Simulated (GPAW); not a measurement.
# GaN (P6_3mc): G0W0 with GPAW, start to end, part 2 of 2

Aim: the G0W0 gap of GaN (P6_3mc) on PBE, step by step.

GPAW 26.7.0; PBE and many-body steps on it, plane waves. Known limits of the many-body steps: not at the basis limit; no spin-orbit coupling.

So far. Step 3 (Bands along the symmetry lines): The gap is 1.970 eV, as in the run before at this level. Step 4 (Empty states on the mesh, 6×6×4 mesh, 113 bands): On this mesh the gap is 1.970 eV.

The database entry behind the starting cell has ideal inner coordinates that were not refined, so it need not match the best structure at ambient conditions.

## (5) Screening and self-energy, 6×6×4 mesh, 103 bands, screening to 100 eV

G0W0 replaces the xc potential by the self-energy, built once from these orbitals. Only a window of levels is corrected, while the sums run over the empty bands that the input names.

This step: G0W0 on PBE, plane waves, PAW.

run.py

```python
import json
import numpy as np
from gpaw.mpi import world
from gpaw.response.g0w0 import G0W0

gw = G0W0('full.gpw',
    filename='gw',
    kpts=[0],
    bands=(6, 10),
    ecut=100,
    nbands=103,
    integrate_gamma='WS',
    ppa=True)
gw.calculate()
res = {mode: {k: v for k, v in r.items() if k != 'sigma_eskwn'}
       for mode, r in gw.all_results.items()}

if world.rank == 0:
    with open('result.json', 'w') as f:
        json.dump(res, f, default=lambda x: x.tolist())
```

On the command line:

```bash
$ mpirun -n 8 gpaw python run.py
```

Numbers of over 12 decimals in the logs are rounded to 6 here.

The log of the run:

```text
Using integrator: PointIntegrator
FrequencyGridDescriptor(from 0.000+0.000j to 0.000+27.211j eV, 2 points)
Nonperiodic BCs:  [False False False]
Using integrator: PointIntegrator
FrequencyGridDescriptor(from 0.000+0.000j to 0.000+27.211j eV, 2 points)
Nonperiodic BCs:  [False False False]
  ___  _ _ _
 |   || | | |
 | | || | | |
 |__ ||_____|
 |___|

BZ k-points: Symmetries present (total): 6

  [... matrices ...]
144 k-points: 6 x 6 x 4 Monkhorst-Pack grid + [1/12,1/12,1/8]
24 k-points in the irreducible part of the Brillouin zone
       k-points in crystal coordinates                weights
   0:     0.00000000    0.00000000    0.00000000          1/144
   1:     0.00000000    0.00000000    0.25000000          2/144
   2:     0.00000000    0.00000000    0.50000000          1/144
   3:     0.16666667    0.00000000   -0.25000000          6/144
   4:     0.16666667    0.00000000    0.00000000          6/144
   5:     0.16666667    0.00000000    0.25000000          6/144
   6:     0.16666667    0.00000000    0.50000000          6/144
   7:     0.33333333   -0.16666667    0.00000000          6/144
   8:     0.33333333   -0.16666667    0.25000000         12/144
   9:     0.33333333   -0.16666667    0.50000000          6/144
          ...
  23:     0.50000000    0.50000000    0.50000000          3/144

Distributing spins, k-points and bands (1 x 1 x 4) over 8 processes
Number of blocks: 1

Quasi particle states:
k-points (IBZ indices): [0]
Band range: (6, 10)
  [... matrices ...]
Computational parameters:
Plane wave cut-off: 100 eV
Number of bands: 103
Coulomb cutoff: None
Broadening: 0.1 eV

fxc modes: GW
Kernel: RPA
Using Godby-Needs plasmon-pole approximation:
  Fitting energy: i*E0, E0 = 1.000 Hartree
Summing all q:

Calculating screened Coulomb potential
No Coulomb truncation
FrequencyGridDescriptor(from 0.000+0.000j to 0.000+27.211j eV, 2 points)
Removing empty qpoint cache files...

Calculating chi0 body with:
    Ground state adapter containing:
    Number of spins: 1
    Number of kpoints: 144
    Number of irreducible kpoints: 24
    Number of completely occupied states: 8
    Number of partially occupied states: 8
    Occupied states memory: 1.46484375 M / cpu

    Linear response parametrization:
    q_c: [1.3877787807814457e-17, 1.3877787807814457e-17, 0.0]
    Number of frequency points: 2
    Planewave cutoff: 100.0
    Number of bands: 103
    Number of planewaves: 99
    Broadening (eta): 1e-06
    comm.size: 8
    kncomm.size: 8
    blockcomm.size: 1

    Memory estimate of potentially large arrays:
        chi0_wGG: 0.299103 M / cpu
Integrating chi0 body.

Symmetries of q_c:
    Direct symmetries (Uq -> q): 6
    Indirect symmetries (TUq -> q): 6
In total 12 allowed symmetries.

  [... matrices ...]
24 groups of equivalent kpoints. 83.333333% reduction.

Integral kind: response function
Integrating chi0 head and wings.

Symmetries of q_c:
    Direct symmetries (Uq -> q): 6
    Indirect symmetries (TUq -> q): 6
In total 12 allowed symmetries.

  [... matrices ...]
24 groups of equivalent kpoints. 83.333333% reduction.

Integral kind: response function wings

Calculating chi0 body with:
    Ground state adapter containing:
    Number of spins: 1
    Number of kpoints: 144
    Number of irreducible kpoints: 24
    Number of completely occupied states: 8
    Number of partially occupied states: 8
[... the further q-points ...]

Results:
f:      Occupation numbers
eps:     KS-eigenvalues [eV]
vxc:     KS vxc [eV]
exx:     Exact exchange [eV]
sigma:   Self-energies [eV]
dsigma:  Self-energy derivatives
Z:       Renormalization factors
qp:      QP-energies [eV]

k-point 0 (0): (0.000, 0.000, 0.000)                GW
band       f     eps     vxc     exx   sigma  dsigma       Z      qp
                                                                   GW
   6   1.000   6.449 -18.988 -22.324   2.879  -0.273   0.786   6.090
   7   1.000   6.449 -18.988 -22.324   2.879  -0.273   0.786   6.090
   8   0.000   8.419 -15.745 -11.527  -3.015  -0.223   0.817   9.403
   9   0.000  10.775 -15.164 -10.083  -3.728  -0.212   0.825  11.892
```

Wall time 74 s (8 MPI ranks of Intel Xeon 6975P-C (Granite Rapids), shared host); peak memory 2.3 GiB; 8.1 min of CPU time.

This step gave:

```
G0W0 gap on the points computed              : 3.312 eV
least direct G0W0 gap on the computed points : 3.312 eV
Z at the valence top                         : 0.7856
Z at the conduction bottom                   : 0.8175
starting gap on the mesh                     : 1.970 eV
k of the valence top                         : 0, 0, 0
k of the conduction bottom                   : 0, 0, 0
```

The gap on the mesh goes from 1.97 eV to 3.31 eV, a correction of +1.34 eV.

Limits: finite bands, cutoff and mesh; no spin-orbit coupling. v1 is the top filled band, c1 the lowest empty one. Levels before and after the correction, in eV, zero at the valence-band top of each column:

```csv
,conduction bottom,valence top
Kohn-Sham,1.97,0.00
G0W0,3.31,0.00
```

```csv
,level,energy (eV)
Kohn-Sham,Γ v2-v1,0.000
Kohn-Sham,Γ c1,1.970
Kohn-Sham,Γ c2,4.326
G0W0,Γ v2-v1,0.000
G0W0,Γ c1,3.312
G0W0,Γ c2,5.802
```

## (6) Where the time went

Times are wall times on 8 MPI ranks of Intel Xeon 6975P-C (Granite Rapids), shared host, good to a factor of about two.

```csv
step,time,share,memory (GiB)
ground state,12 s,11 %,1.3
bands along the symmetry lines,8.8 s,8 %,1.4
empty states on the mesh,16 s,14 %,2.7
screening and self-energy,74 s,67 %,2.3
```

## (7) Summary of results

```yaml
pbe_gap: 1.97 eV, direct
g0w0_gap_on_the_mesh: 3.31 eV
gw_settings: 6×6×4 mesh, 103 bands, screening to 100 eV, Godby-Needs plasmon pole
known_limits: not at the basis limit; no spin-orbit coupling
```

What this shows: G0W0 moves the gap on the mesh from 1.97 eV to 3.31 eV (+1.34 eV), with Z of 0.79 and 0.82 at the edges. Only 1 of the mesh's irreducible points was corrected, so a valley elsewhere could overtake. The dearest step here is «screening and self-energy». Bands and cutoff are finite, so the gap is not at the basis limit. The miss can reach some tenths of an eV and take either sign; the mesh is an error of its own. These stock PAW sets were not made for GW; the filled d or f shell of Ga lies in the frozen core, which bears on start and correction. In the G0W0 run levels were corrected at 1 k point alone, so a gap called «on the mesh» is the least over those, and an edge elsewhere would be missed. The many-body steps are scalar-relativistic: spin-orbit coupling is not in them.

[Paths, hosts, dates, memory and timing lines, banners, echoed tables and standing remarks are left out of the program output.]

[Logs are printed without paths, hosts, clocks, repeated set-up lines and the standing remarks that a program may print on its own settings, such as how far it seeks lower states.]

[Runs of the session that timed out or met a known fault of the program may be left out.]

[Hosts, paths, dates, database ids (printed as entryN), source tags and the programs' standing remarks are cut or masked in the printed files.]
